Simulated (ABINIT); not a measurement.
**Quasiparticle gap of BP (P6_3mc) in ABINIT**

How does a plane-wave GW calculation on BP (P6_3mc) run from the first input to the gap?

Calculated with ABINIT 10.8.3; LDA and many-body steps on it, plane waves.

## Step 1: Starting point

The structure is hexagonal, space group P6_3mc (No. 186). The conventional cell has a = 3.188 Å, b = 3.188 Å, c = 5.290 Å, α = 90.00°, β = 90.00°, γ = 120.00°. Nearest to B lie 4 P at 1.96 to 1.98 Å. Nearest to P lie 4 B at 1.96 to 1.98 Å. Farther neighbours are not listed.

The cell and positions are those that the Materials Project relaxed with its own functionals (PBE, PBE+U or r2SCAN), kept fixed. This is not the form that BP usually takes at ambient conditions.

## Step 2: Ground state

This step: ABINIT 10.8.3; DFT, LDA, plane waves, norm-conserving pseudopotentials.

The ground-state density comes first.

The input, run.abi:

```
acell 3*1.0 Angstrom
rprim 
  3.188315636131 0.000000000018 0.000000000000
  -1.594157818081 2.761162336164 0.000000000000
  0.000000000000 0.000000000000 5.290073530000
ntypat 2
znucl 5 15
natom 4
typat 1 1 2 2
xred 
  0.666666666667 0.333333333333 0.500407340000
  0.333333333333 0.666666666667 0.000407340000
  0.666666666667 0.333333333333 0.874592660000
  0.333333333333 0.666666666667 0.374592660000
pp_dirpath "pseudos"
pseudos "B.upf, P.upf"
ecut 34
ngkpt 6 6 4
nshiftk 1
shiftk 0 0 0
kptopt 1
chksymbreak 0
nband 14
occopt 1
tolvrs 1e-10
nstep 60
prtwf 0
optforces 0
optstress 0
indata_prefix "in"
outdata_prefix "out"
tmpdata_prefix "tmp"
```

The run is started by

```
$ OMP_NUM_THREADS=1 mpirun -n 8 abinit run.abi > log
```

Numbers of over 12 decimals in the logs are rounded to 6 here.

What it wrote:

```text
.Version 10.8.3 of ABINIT. v10.8.2 released Aug 2026.

 Symmetries : space group P6_3 m c (#186); Bravais hP (primitive hexag.)
================================================================================
 Values of the parameters that define the memory need of the present run
     intxc =       0    ionmov =       0      iscf =       7    lmnmax =       6
     lnmax =       6     mgfft =      54  mpssoang =       3    mqgrid =    3001
     natom =       4  nloc_mem =       1    nspden =       1   nspinor =       1
    nsppol =       1      nsym =      12    n1xccc =    2501    ntypat =       2
    occopt =       1   xclevel =       1
-    mband =          14        mffmem =           1         mkmem =           3
       mpw =        2997          nfft =       55296          nkpt =          21
================================================================================
  Rough estimation (10% accuracy) of disk space for files :
================================================================================

--------------------------------------------------------------------------------
------------- Echo of variables that govern the present computation ------------
--------------------------------------------------------------------------------
 -outvars: echo values of preprocessed input variables --------
            acell      1.8897261259E+00  1.8897261259E+00  1.8897261259E+00 Bohr

      chksymbreak           0
             ecut      3.40000000E+01 Hartree
-          fftalg         312

              ixc       -1012
              kpt      0.00000000E+00  0.00000000E+00  0.00000000E+00
                       1.66666667E-01  0.00000000E+00  0.00000000E+00
                       3.33333333E-01  0.00000000E+00  0.00000000E+00
                       5.00000000E-01  0.00000000E+00  0.00000000E+00
                       1.66666667E-01  1.66666667E-01  0.00000000E+00
                       3.33333333E-01  1.66666667E-01  0.00000000E+00
                       3.33333333E-01  3.33333333E-01  0.00000000E+00
                       0.00000000E+00  0.00000000E+00  2.50000000E-01
                       1.66666667E-01  0.00000000E+00  2.50000000E-01
   [... 10 further rows ...]
                       3.33333333E-01  1.66666667E-01  5.00000000E-01
                       3.33333333E-01  3.33333333E-01  5.00000000E-01
         kptrlatt        6    0    0      0    6    0      0    0    4
          kptrlen      3.61502601E+01
P           mkmem           3
            natom           4
            nband          14
            ngfft          32      32      54
             nkpt          21
            nstep          60
             nsym          12
           ntypat           2
              occ      2.000000  2.000000  2.000000  2.000000  2.000000  2.000000
                       2.000000  2.000000  0.000000  0.000000  0.000000  0.000000
                       0.000000  0.000000
        optforces           0
        optstress           0
            prtwf           0
            rprim      3.1883156361E+00  1.8000000000E-11  0.0000000000E+00
[...]
spgroup         186

           tolvrs      1.00000000E-10

             xred      6.6666666667E-01  3.3333333333E-01  5.0040734000E-01
[...]
znucl        5.00000   15.00000

================================================================================

 chkinp: Checking input parameters for consistency.

================================================================================
== DATASET  1 ==================================================================
-   mpi_nproc: 8, omp_nthreads: 1 (-1 if OMP is not activated)

--- !DatasetInfo
iteration_state: {dtset: 1, }
dimensions: {natom: 4, nkpt: 21, mband: 14, nsppol: 1, nspinor: 1, nspden: 1, mpw: 2997, }
cutoff_energies: {ecut:  34.0, pawecutdg:  -1.0, }
electrons: {nelect:   1.60000000E+01, charge:   0.00000000E+00, occopt:   1.00000000E+00, tsmear:   1.00000000E-02, }

 Real(R)+Recip(G) space primitive vectors, cartesian coordinates (Bohr,Bohr^-1):
 R(1)=  6.0250434  0.0000000  0.0000000  G(1)=  0.1659739  0.0958251  0.0000000
 R(2)= -3.0125217  5.2178406  0.0000000  G(2)=  0.0000000  0.1916502  0.0000000
 R(3)=  0.0000000  0.0000000  9.9967902  G(3)=  0.0000000  0.0000000  0.1000321
 Unit cell volume ucvol=  3.1427625E+02 bohr^3
 Angles (23,13,12)=  9.00000000E+01  9.00000000E+01  1.20000000E+02 degrees

 getcut: wavevector=  0.0000  0.0000  0.0000  ngfft=  32  32  54
         ecut(hartree)=     34.000   => boxcut(ratio)=   2.02342

--- Pseudopotential description ------------------------------------------------
- B Generated using ONCVPSP code by D. R. Hamann
-  5.00000   3.00000  180309                  znucl, zion, pspdat
12 -1012 1 -1 1498                            pspcod,pspxc,lmax,lloc,mmax
     nproj     2     2     0
  pspatm : epsatm=    3.19369156
         --- l  ekb(1:nproj) -->
[...]
pspatm: atomic psp has been read  and splines computed

- P Generated using ONCVPSP code by D. R. Hamann
- 15.00000   5.00000  180309                  znucl, zion, pspdat
12 -1012 2 -1 1298                            pspcod,pspxc,lmax,lloc,mmax
     nproj     2     2     2
  pspatm : epsatm=    7.03163270
         --- l  ekb(1:nproj) -->
[...]
pspatm: atomic psp has been read  and splines computed

   3.27210376E+02                                ecore*ucvol(ha*bohr**3)
--------------------------------------------------------------------------------

_setup2: Arith. and geom. avg. npw (full set) are    2977.063    2977.047

================================================================================

--- !BeginCycle
iteration_state: {dtset: 1, }
solver: {iscf: 7, nstep: 60, nline: 4, wfoptalg: 0, }
tolerances: {tolvrs: 1.00E-10, }

     iter   Etot(hartree)      deltaE(h)  residm     vres2
 ETOT  1  -19.827156507238    -1.983E+01 5.369E-02 1.878E+02
 ETOT  2  -19.877764824119    -5.061E-02 1.977E-02 3.729E+01
 ETOT  3  -19.888714686027    -1.095E-02 2.617E-03 4.164E-01
 ETOT  4  -19.888810480977    -9.579E-05 9.838E-04 4.686E-03
 ETOT  5  -19.888810859503    -3.785E-07 1.262E-04 2.635E-05
 ETOT  6  -19.888810861572    -2.069E-09 4.007E-05 1.696E-07
 ETOT  7  -19.888810861593    -2.114E-11 3.982E-05 1.228E-09
 ETOT  8  -19.888810861593     7.461E-14 3.483E-05 1.236E-11

 At SCF step    8       vres2   =  1.24E-11 < tolvrs=  1.00E-10 =>converged.

--- !ResultsGS
iteration_state: {dtset: 1, }
comment   : Summary of ground state results
lattice_vectors:
- [  6.0250434,   0.0000000,   0.0000000, ]
- [ -3.0125217,   5.2178406,   0.0000000, ]
- [  0.0000000,   0.0000000,   9.9967902, ]
lattice_lengths: [   6.02504,    6.02504,    9.99679, ]
lattice_angles: [ 90.000,  90.000, 120.000, ] # degrees, (23, 13, 12)
lattice_volume:   3.1427625E+02
convergence: {deltae:  7.461E-14, res2:  1.236E-11, residm:  3.483E-05, diffor:  0.000E+00, }
etotal    :  -1.98888109E+01
entropy   :   0.00000000E+00
fermie    :   2.79400463E-01
cartesian_stress_tensor: null
pressure_GPa: null
xred      :
- [  6.6667E-01,   3.3333E-01,   5.0041E-01,  B]
- [  3.3333E-01,   6.6667E-01,   4.0734E-04,  B]
- [  6.6667E-01,   3.3333E-01,   8.7459E-01,  P]
- [  3.3333E-01,   6.6667E-01,   3.7459E-01,  P]
cartesian_forces: null
force_length_stats: {min: null, max: null, mean: null, }

 Integrated electronic density in atomic spheres:
 ------------------------------------------------
 Atom  Sphere_radius  Integrated_density
[...]
4        2.00000          2.93759312
================================================================================

 ----iterations are completed or convergence reached----

 Mean square residual over all n,k,spin=   21.375E-08; max=  34.828E-06
 reduced coordinates (array xred) for    4 atoms
       0.666666666667      0.333333333333      0.500407340000
       0.333333333333      0.666666666667      0.000407340000
       0.666666666667      0.333333333333      0.874592660000
       0.333333333333      0.666666666667      0.374592660000
 rms dE/dt=  0.0000E+00; max dE/dt=  0.0000E+00; dE/dt below (all hartree)
    1       0.000000000000      0.000000000000      0.000000000000
    2       0.000000000000      0.000000000000      0.000000000000
    3       0.000000000000      0.000000000000      0.000000000000
    4       0.000000000000      0.000000000000      0.000000000000

 cartesian coordinates (angstrom) at end:
    1      1.594158     0.920387     2.647192
    2     -1.033e-11     1.840775     0.00215486
    3      1.594158     0.920387     4.626659
    4     -1.033e-11     1.840775     1.981623
 length scales=  1.889726125908  1.889726125908  1.889726125908 bohr
              =  1.000000000000  1.000000000000  1.000000000000 angstroms
 prteigrs : about to open file out_EIG
 Fermi (or HOMO) energy (hartree) =   0.27940   Average Vxc (hartree)=  -0.40646
 Eigenvalues (hartree) for nkpt=  21  k points:
 kpt#   1, nband= 14, wtk=  0.00694, kpt=  0.0000  0.0000  0.0000 (reduced coord)
  -0.29922   -0.18008   -0.06422    0.20195    0.20195    0.26336    0.27940    0.27940
   0.37971    0.37971    0.39606    0.39734    0.49041    0.49041
 prteigrs : prtvol=0 or 1, do not print more k-points.

--- !EnergyTerms
iteration_state     : {dtset: 1, }
comment             : Components of total free energy in Hartree
kinetic             :  9.34439724051387E+00
hartree             :  1.27885844224498E+00
xc                  : -6.64642649999436E+00
Ewald energy        : -2.09813750347438E+01
psp_core            :  1.04115528193776E+00
local_psp           : -6.07266619318749E+00
non_local_psp       :  2.14724590163584E+00
total_energy        : -1.98888108615932E+01
total_energy_eV     : -5.41202114328074E+02
band_energy         :  4.85937099488215E-01

== END DATASET(S) ==============================================================
================================================================================

 -outvars: echo values of variables after computation  --------
           etotal     -1.9888810862E+01
            nband          14
             nkpt          21
          spgroup         186
 [... the other variables as echoed above ...]

 Calculation completed.
```

It took 4.7 s on 8 MPI ranks of Arm Neoverse V2, shared host; peak memory 0.53 GiB; 36 s of CPU time.

Numbers from this step:

```
total energy               : -541.2021 eV
gap                        : 0.9249 eV
k of the valence top       : 0, 0, 0
k of the conduction bottom : 0.3333, 0.3333, 0
least direct gap           : 2.730 eV
```

The gap is indirect, with the least direct gap 1.80 eV higher.

(Continued in part 2 of 3.)

[Paths, hosts, dates, memory and timing lines, banners, echoed tables and standing remarks are left out of the program output.]

[Logs are printed without paths, hosts, clocks, repeated set-up lines and the standing remarks that a program may print on its own settings, such as how far it seeks lower states.]

[Runs of the session that timed out or met a known fault of the program may be left out.]

[Hosts, paths, dates, database ids (printed as entryN), source tags and the programs' standing remarks are cut or masked in the printed files.]

[G0W0 gaps are taken among the corrected bands and points alone; a level outside them can change the order at an edge.]

[Where the unnamed code stands beside ABINIT at settings called matched, ABINIT's density can come from a denser mesh and the files from another edition; pairs whose starting gaps differed by over 0.03 eV were left out, so agreement reads better than it is.]
